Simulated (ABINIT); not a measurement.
**BP (F-43m): Bethe-Salpeter spectra with ABINIT**

Aim: the absorption spectrum of BP (F-43m) with electron-hole interaction, and what each part of the kernel does.

Method: PBE and many-body steps on it, plane waves, in ABINIT 10.8.3.

Report form: the programs' logs are mostly left out.

## Step 1: Starting point

It takes space group F-43m (No. 216, cubic). Conventional cell: a = 4.538 Å, b = 4.538 Å, c = 4.538 Å, α = 90.00°, β = 90.00°, γ = 90.00°. Nearest to B lie 4 P at 1.97 Å. Nearest to P lie 4 B at 1.97 Å. Farther neighbours are not listed.

The cell and positions come from the Crystallography Open Database and are kept as given unless a step says otherwise.

## Step 2: Empty states on the mesh, 6×6×6 mesh, 65 bands

This step: ABINIT 10.8.3; DFT, PBE, plane waves, norm-conserving pseudopotentials.

The sums over transitions need many empty states on a uniform mesh; this step solves for them.

File run.abi:

```
acell 3*1.0 Angstrom
rprim 
  0.000000000000 2.269000000000 2.269000000000
  2.269000000000 0.000000000000 2.269000000000
  2.269000000000 2.269000000000 0.000000000000
ntypat 2
znucl 5 15
natom 2
typat 1 2
xred 
  0.000000000000 0.000000000000 0.000000000000
  0.250000000000 0.250000000000 0.250000000000
pp_dirpath "pseudos"
pseudos "B.upf, P.upf"
ecut 34
ngkpt 6 6 6
nshiftk 1
shiftk 0 0 0
kptopt 1
chksymbreak 0
irdden 1
istwfk *1
nband 65
prtvol 0
optdriver 6
gwr_task "HDIAGO"
paral_kgb 0
occopt 1
indata_prefix "in"
outdata_prefix "out"
tmpdata_prefix "tmp"
```

Started as:

```bash
OMP_NUM_THREADS=1 mpirun -n 4 abinit run.abi > log
```

It took 15 s on 4 MPI ranks of Arm Neoverse V1, shared host; peak memory 0.71 GiB.

Numbers from this step:

| Property | Result |
| --- | --- |
| gap | 1.347 eV |
| k of the valence top | 0, 0, 0 |
| k of the conduction bottom | 0.5, 0.5, 0 |
| least direct gap | 3.407 eV |
| k points computed | 16 |
| lowest point of the top converged band, above the valence top | 75.1664 eV |

On this mesh the gap is 1.347 eV.

The density comes from a self-consistent run that is not shown.

## Step 3: Screening, 6×6×6 mesh, 57 bands, screening to 163.3 eV

The RPA dielectric matrix is built and inverted for each q.

This step: RPA screening on PBE, plane waves, norm-conserving pseudopotentials.

Edit run.abi of step 2 so:

```diff
@@ -20,10 +20,11 @@
 chksymbreak 0
-irdden 1
 istwfk *1
-nband 65
-prtvol 0
-optdriver 6
-gwr_task "HDIAGO"
-paral_kgb 0
 occopt 1
+irdwfk 1
+optdriver 3
+nband 57
+ecuteps 6
+inclvkb 2
+awtr 1
+symchi 1
 indata_prefix "in"
```

Elapsed: 23 s, on 4 MPI ranks; peak memory 0.57 GiB; 92 s of CPU time.

Numbers from this step:

* ε∞ with local fields, on this mesh, along the program's q direction: 9.733
* the same without local fields: 10.65
* plasma frequency: 21.73 eV
* plane waves in the screening matrix: 113

Local fields lower ε∞ by 9 %.

## Step 4: Self-energy, 6×6×6 mesh, 57 bands, screening to 163.3 eV

The self-energy is evaluated for the states that the input lists, and the levels follow from it, in one-shot runs by the linearised quasiparticle equation.

This step: G0W0 on PBE, plane waves, norm-conserving pseudopotentials.

Edit run.abi of step 3 so:

```diff
@@ -23,8 +23,17 @@
 irdwfk 1
-optdriver 3
+optdriver 4
 nband 57
+gwcalctyp 0
+ecutsigx 34
+symsigma 1
+nkptgw 2
+kptgw 
+  0.0000000000 0.0000000000 0.0000000000
+  0.5000000000 0.5000000000 0.0000000000
+bdgw 
+  2 7
+  3 6
 ecuteps 6
-inclvkb 2
-awtr 1
-symchi 1
+irdscr 1
+ppmodel 1
 indata_prefix "in"
```

Run time: 4.8 s. Hardware: 4 MPI ranks; peak memory 0.52 GiB.

This step gave:

```
G0W0 gap on the points computed              : 2.006 eV
starting gap on the mesh                     : 1.347 eV
k of the valence top                         : 0, 0, 0
k of the conduction bottom                   : 0.5, 0.5, 0
least direct G0W0 gap on the computed points : 4.254 eV
```

The gap on the mesh goes from 1.35 eV to 2.01 eV, a correction of +0.66 eV.

The gap opens by 0.659 eV; the next steps shift the empty bands rigidly by 0.847 eV, the correction at the start's least direct gap.

## Step 5: Dielectric constant by perturbation theory

ε∞ sets how strongly the crystal screens. Perturbation theory gives it with local fields and without a sum over empty bands.

This step: DFT, PBE, linear response to an electric field, plane waves, norm-conserving pseudopotentials.

File run.abi:

```
acell 3*1.0 Angstrom
rprim 
  0.000000000000 2.269000000000 2.269000000000
  2.269000000000 0.000000000000 2.269000000000
  2.269000000000 2.269000000000 0.000000000000
ntypat 2
znucl 5 15
natom 2
typat 1 2
xred 
  0.000000000000 0.000000000000 0.000000000000
  0.250000000000 0.250000000000 0.250000000000
pp_dirpath "pseudos"
pseudos "B.upf, P.upf"
ecut 34
ngkpt 8 8 8
nshiftk 1
shiftk 0.5 0.5 0.5
chksymbreak 0
ndtset 3
nband 4
occopt 1
istwfk *1
nstep 60
tolwfr1 1e-18
iscf2 -3
rfelfd2 2
kptopt2 2
getwfk2 1
tolwfr2 1e-18
rfelfd3 3
kptopt3 2
getwfk3 1
getddk3 2
tolvrs3 1e-08
rfdir 1 1 1
nqpt2 1
nqpt3 1
qpt 0 0 0
prtwf3 0
prtden 0
optforces1 0
optstress1 0
kptopt1 1
indata_prefix "in"
outdata_prefix "out"
tmpdata_prefix "tmp"
```

Wall time 38 s (4 MPI ranks); peak memory 0.36 GiB.

The field response gives a mean ε∞ of 9.22, which the model screening below takes as its input.

## Step 6: Excitons

Optical absorption needs the electron-hole interaction, solved here in a basis of vertical transitions on the mesh.

This step: Bethe-Salpeter equation on PBE with a scissors shift, plane waves, norm-conserving pseudopotentials.

File run.abi:

```
acell 3*1.0 Angstrom
rprim 
  0.000000000000 2.269000000000 2.269000000000
  2.269000000000 0.000000000000 2.269000000000
  2.269000000000 2.269000000000 0.000000000000
ntypat 2
znucl 5 15
natom 2
typat 1 2
xred 
  0.000000000000 0.000000000000 0.000000000000
  0.250000000000 0.250000000000 0.250000000000
pp_dirpath "pseudos"
pseudos "B.upf, P.upf"
ecut 34
ngkpt 6 6 6
nshiftk 1
shiftk 0 0 0
kptopt 1
chksymbreak 0
istwfk *1
occopt 1
irdwfk 1
optdriver 99
bs_calctype 1
mbpt_sciss 0.847 eV
bs_loband 2
nband 6
bs_exchange_term 1
bs_coulomb_term 11
bs_coupling 0
bs_algorithm 1
bs_freq_mesh 0 7 0.05 eV
zcut 0.1 eV
ecuteps 3
ecutwfn 17
inclvkb 2
irdscr 1
indata_prefix "in"
outdata_prefix "out"
tmpdata_prefix "tmp"
```

It took 18 s on 4 MPI ranks; peak memory 0.28 GiB.

Numbers from this step:

```yaml
direct_gap_of_the_transition_levels: 4.254 eV
transitions_in_the_window: 1296
first_strong_exciton_over_a_fiftieth_of_the_strongest_listed: 4.005 eV
lowest_state: 4.005 eV
binding_of_the_lowest_state_below_the_direct_gap: 0.2491 eV
coulomb_term_of_one_mesh_cell: 0.2450 eV
```

The binding is 1.0 times the screened Coulomb term of one mesh cell (0.24 eV), so it is not shown settled.

The lowest state lies at 4.005 eV, 0.249 eV under the direct gap.

Lines within 3 meV are set at the lowest of them, and the highest group, which the list may cut short, is left out. Lines of the exciton spectrum (strongest = 100):

```csv
position (eV),lines merged,"oscillator strength, relative"
4.005,3,26
4.011,2,6.2
4.019,1,5.2
4.766,6,100
4.780,3,0.0
```

The ε₂ has structure finer than the step of the table below, so its rows give means over 0.2 eV, whole bins alone (the curve runs from 0 to 6.95 eV). Peaks (eV: height): BSE 4.75: 20.8, 5.30: 28.5, 5.90: 62.9; no electron-hole interaction 5.05: 12.0, 6.35: 60.0; Kohn-Sham, no shift 4.20: 12.2, 5.50: 60.0.

Mean over the three Cartesian directions of q; broadening 0.1 eV; transition window only. Limits: finite bands, cutoff and mesh; exciton not shown settled in the k mesh. Table of ε₂ by photon energy; means over each step:

```csv
photon energy (eV),BSE,no electron-hole interaction,"Kohn-Sham, no shift"
0.2,0.00940,0.00710,0.0112
0.4,0.0190,0.0143,0.0227
0.6,0.0289,0.0217,0.0345
0.8,0.0393,0.0294,0.0471
1.0,0.0503,0.0375,0.0608
1.2,0.0624,0.0462,0.0758
1.4,0.0756,0.0556,0.0927
1.6,0.0905,0.0659,0.112
1.8,0.107,0.0774,0.135
2.0,0.127,0.0904,0.163
2.2,0.150,0.105,0.198
2.4,0.179,0.123,0.245
2.6,0.214,0.144,0.312
2.8,0.260,0.169,0.423
3.0,0.322,0.202,0.659
3.2,0.414,0.244,1.57
3.4,0.568,0.305,4.49
3.6,0.899,0.401,2.12
3.8,2.18,0.590,1.81
4.0,6.34,1.20,4.36
4.2,3.09,4.11,10.1
4.4,2.82,2.71,5.18
4.6,7.66,1.70,10.2
4.8,16.8,3.23,15.2
5.0,8.63,9.96,14.2
5.2,19.6,5.77,14.5
5.4,26.4,8.01,43.4
5.6,21.0,14.6,57.8
5.8,36.1,15.5,52.7
6.0,52.4,12.4,24.2
6.2,38.4,34.6,9.19
6.4,28.0,58.6,8.41
6.6,11.7,53.3,5.01
6.8,5.59,33.4,6.34
```

## Step 7: Model screening

Edit run.abi of step 6 so:

```diff
@@ -29,3 +29,3 @@
 bs_exchange_term 1
-bs_coulomb_term 11
+bs_coulomb_term 21
 bs_coupling 0
@@ -37,3 +37,4 @@
 inclvkb 2
-irdscr 1
+mdf_epsinf 9.22
+irdden 1
 indata_prefix "in"
```

Run time: 19 s. Hardware: 4 MPI ranks; peak memory 0.28 GiB.

Numbers from this step:

| Item | Value |
| --- | --- |
| direct gap of the transition levels | 4.254 eV |
| transitions in the window | 1296 |
| first strong exciton (over a fiftieth of the strongest listed) | 3.993 eV |
| lowest state | 3.993 eV |
| binding of the lowest state below the direct gap | 0.2612 eV |
| Coulomb term of one mesh cell | 0.2586 eV |

The binding is 1.0 times the screened Coulomb term of one mesh cell (0.26 eV), so it is not shown settled.

The lowest state lies at 3.993 eV, 0.261 eV under the direct gap.

## Step 8: Empty states on the mesh, 8×8×8 mesh, 16 bands

This step: DFT, PBE, plane waves, norm-conserving pseudopotentials.

File run.abi:

```
acell 3*1.0 Angstrom
rprim 
  0.000000000000 2.269000000000 2.269000000000
  2.269000000000 0.000000000000 2.269000000000
  2.269000000000 2.269000000000 0.000000000000
ntypat 2
znucl 5 15
natom 2
typat 1 2
xred 
  0.000000000000 0.000000000000 0.000000000000
  0.250000000000 0.250000000000 0.250000000000
pp_dirpath "pseudos"
pseudos "B.upf, P.upf"
ecut 34
ngkpt 8 8 8
nshiftk 1
shiftk 0 0 0
kptopt 1
chksymbreak 0
iscf -2
irdden 1
istwfk *1
nband 16
nbdbuf 4
tolwfr 1e-09
nstep 60
prtvol 0
indata_prefix "in"
outdata_prefix "out"
tmpdata_prefix "tmp"
```

Elapsed: 3.8 s, on 4 MPI ranks; peak memory 0.24 GiB.

This step gave:

* gap: 1.280 eV
* k of the valence top: 0, 0, 0
* k of the conduction bottom: 0.375, 0.375, 0
* least direct gap: 3.407 eV
* k points computed: 29
* lowest point of the top converged band, above the valence top: 15.19 eV

On this mesh the gap is 1.280 eV.

## Step 9: k mesh (8×8×8)

This step: Bethe-Salpeter equation on PBE with a scissors shift, plane waves, norm-conserving pseudopotentials.

Edit run.abi of step 8 so:

```diff
@@ -20,10 +20,21 @@
 chksymbreak 0
-iscf -2
+istwfk *1
+occopt 1
+irdwfk 1
+optdriver 99
+bs_calctype 1
+mbpt_sciss 0.847 eV
+bs_loband 2
+nband 6
+bs_exchange_term 1
+bs_coulomb_term 21
+bs_coupling 0
+bs_algorithm 1
+bs_freq_mesh 0 7 0.05 eV
+zcut 0.1 eV
+ecuteps 3
+ecutwfn 17
+inclvkb 2
+mdf_epsinf 9.22
 irdden 1
-istwfk *1
-nband 16
-nbdbuf 4
-tolwfr 1e-09
-nstep 60
-prtvol 0
 indata_prefix "in"
```

It took 2.5 min on 4 MPI ranks; peak memory 0.45 GiB.

Numbers from this step:

* direct gap of the transition levels: 4.254 eV
* transitions in the window: 3072
* first strong exciton (over a fiftieth of the strongest listed): 4.056 eV
* lowest state: 4.056 eV
* binding of the lowest state below the direct gap: 0.1975 eV
* Coulomb term of one mesh cell: 0.1940 eV

The binding is 1.0 times the screened Coulomb term of one mesh cell (0.19 eV), so it is not shown settled.

The lowest state lies at 4.056 eV, 0.197 eV under the direct gap.

## Step 10: Empty states on the mesh, 10×10×10 mesh, 16 bands

This step: DFT, PBE, plane waves, norm-conserving pseudopotentials.

File run.abi:

```
acell 3*1.0 Angstrom
rprim 
  0.000000000000 2.269000000000 2.269000000000
  2.269000000000 0.000000000000 2.269000000000
  2.269000000000 2.269000000000 0.000000000000
ntypat 2
znucl 5 15
natom 2
typat 1 2
xred 
  0.000000000000 0.000000000000 0.000000000000
  0.250000000000 0.250000000000 0.250000000000
pp_dirpath "pseudos"
pseudos "B.upf, P.upf"
ecut 34
ngkpt 10 10 10
nshiftk 1
shiftk 0 0 0
kptopt 1
chksymbreak 0
iscf -2
irdden 1
istwfk *1
nband 16
nbdbuf 4
tolwfr 1e-09
nstep 60
prtvol 0
indata_prefix "in"
outdata_prefix "out"
tmpdata_prefix "tmp"
```

It took 4.6 s on 4 MPI ranks; peak memory 0.25 GiB; 18 s of CPU time.

This step gave:

- gap: 1.251 eV
- k of the valence top: 0, 0, 0
- k of the conduction bottom: 0.4, 0.4, 0
- least direct gap: 3.407 eV
- k points computed: 47
- lowest point of the top converged band, above the valence top: 15.30 eV

On this mesh the gap is 1.251 eV.

## Step 11: k mesh (10×10×10)

This step: Bethe-Salpeter equation on PBE with a scissors shift, plane waves, norm-conserving pseudopotentials.

Edit run.abi of step 10 so:

```diff
@@ -20,10 +20,21 @@
 chksymbreak 0
-iscf -2
+istwfk *1
+occopt 1
+irdwfk 1
+optdriver 99
+bs_calctype 1
+mbpt_sciss 0.847 eV
+bs_loband 2
+nband 6
+bs_exchange_term 1
+bs_coulomb_term 21
+bs_coupling 0
+bs_algorithm 1
+bs_freq_mesh 0 7 0.05 eV
+zcut 0.1 eV
+ecuteps 3
+ecutwfn 17
+inclvkb 2
+mdf_epsinf 9.22
 irdden 1
-istwfk *1
-nband 16
-nbdbuf 4
-tolwfr 1e-09
-nstep 60
-prtvol 0
 indata_prefix "in"
```

The job ended after 15 min (4 MPI ranks; peak memory 0.87 GiB).

This step gave:

```yaml
direct_gap_of_the_transition_levels: 4.254 eV
transitions_in_the_window: 6000
first_strong_exciton_over_a_fiftieth_of_the_strongest_listed: 4.095 eV
lowest_state: 4.095 eV
binding_of_the_lowest_state_below_the_direct_gap: 0.1587 eV
coulomb_term_of_one_mesh_cell: 0.1552 eV
```

The binding is 1.0 times the screened Coulomb term of one mesh cell (0.16 eV), so it is not shown settled.

The lowest state lies at 4.095 eV, 0.159 eV under the direct gap.

## Step 12: Triplet (no exchange term)

Edit run.abi of step 11 so:

```diff
@@ -15,3 +15,3 @@
 ecut 34
-ngkpt 10 10 10
+ngkpt 6 6 6
 nshiftk 1
@@ -28,4 +28,4 @@
 nband 6
-bs_exchange_term 1
-bs_coulomb_term 21
+bs_exchange_term 0
+bs_coulomb_term 11
 bs_coupling 0
@@ -37,4 +37,3 @@
 inclvkb 2
-mdf_epsinf 9.22
-irdden 1
+irdscr 1
 indata_prefix "in"
```

Elapsed: 18 s, on 4 MPI ranks; peak memory 0.28 GiB.

The lowest triplet lies at 3.998 eV; without spin-orbit coupling triplets are dark, so no spectrum is read.

## Step 13: Window without empty bands

Edit run.abi of step 12 so:

```diff
@@ -27,4 +27,4 @@
 bs_loband 2
-nband 6
-bs_exchange_term 0
+nband 4
+bs_exchange_term 1
 bs_coulomb_term 11
@@ -33,3 +33,3 @@
 bs_freq_mesh 0 7 0.05 eV
-zcut 0.1 eV
+zcut 0.15 eV
 ecuteps 3
```

Run time: 1.7 s. Hardware: 4 MPI ranks; peak memory 0.06 GiB.

The run stopped with an error after 1.7 s.

The program's words: BSp%nbnds cannot be smaller than homo while BSp%nbnds = 4 and Dtset%nelect =     8.00

The fault put into this input: window without empty bands.

## Step 14: The runs together

Times are wall times on 4 MPI ranks of Arm Neoverse V1, shared host, good to a factor of about two.

```csv
run,mesh,transitions,broadening (eV),direct gap (eV),lowest state (eV),binding (eV),mesh cell's term (eV),tallest peak (eV),height,time
excitons,6×6×6,1296,0.1,4.254,4.005,0.249,0.245,5.90,62.9,18 s
model screening,6×6×6,1296,0.1,4.254,3.993,0.261,0.259,5.90,64.5,19 s
k mesh (8×8×8),8×8×8,3072,0.1,4.254,4.056,0.197,0.194,6.20,41.3,2.5 min
k mesh (10×10×10),10×10×10,6000,0.1,4.254,4.095,0.159,0.155,6.25,41.7,15 min
triplet (no exchange term),6×6×6,1296,0.1,4.254,3.998,0.256,0.245,-,-,18 s
```

## Step 15: Results

```yaml
excitons: lowest state 4.005 eV (not settled in the k mesh)
model_screening: lowest state 3.993 eV (not settled in the k mesh)
k_mesh_8x8x8: lowest state 4.056 eV (not settled in the k mesh)
k_mesh_10x10x10: lowest state 4.095 eV (not settled in the k mesh)
triplet_no_exchange_term: lowest state 3.998 eV (not settled in the k mesh)
```

In words: On the 6×6×6 mesh the lowest exciton lies at 4.005 eV, 0.249 eV below the direct gap; one cell of the mesh carries a screened Coulomb term of 0.24 eV, so this binding is not shown settled. Between the two densest meshes the binding falls by 1.00 of the fall in the mesh cell's term (the screened Coulomb energy of a charge repeated on the supercell that the mesh stands for). The binding is still 1.0 times that term, so the mesh does not resolve the exciton and no limit can be drawn. Model screening, against «excitons (6×6×6)»: the lowest state moves by −0.012 eV (keys changed: bs_coulomb_term, irdscr, mdf_epsinf and irdden). k mesh (8×8×8), against «model screening (6×6×6)»: the lowest state moves by +0.064 eV (keys changed: ngkpt). k mesh (10×10×10), against «k mesh (8×8×8)»: the lowest state moves by +0.039 eV (keys changed: ngkpt). Triplet (no exchange term), against «excitons (6×6×6)»: the lowest state moves by −0.007 eV (keys changed: bs_exchange_term). Triplets are dark. Lines within a few meV of each other can be one level split by numerical noise, or distinct levels. Screening is static and electronic alone, and only transitions inside the band window count.

[Paths, hosts, dates, memory and timing lines, banners, echoed tables and standing remarks are left out of the program output.]

[Logs are printed without paths, hosts, clocks, repeated set-up lines and the standing remarks that a program may print on its own settings, such as how far it seeks lower states.]

[Runs of the session that timed out or met a known fault of the program may be left out.]

[Hosts, paths, dates, database ids (printed as entryN), source tags and the programs' standing remarks are cut or masked in the printed files.]

[G0W0 gaps are taken among the corrected bands and points alone; a level outside them can change the order at an edge.]

[Where the unnamed code stands beside ABINIT at settings called matched, ABINIT's density can come from a denser mesh and the files from another edition; pairs whose starting gaps differed by over 0.03 eV were left out, so agreement reads better than it is.]
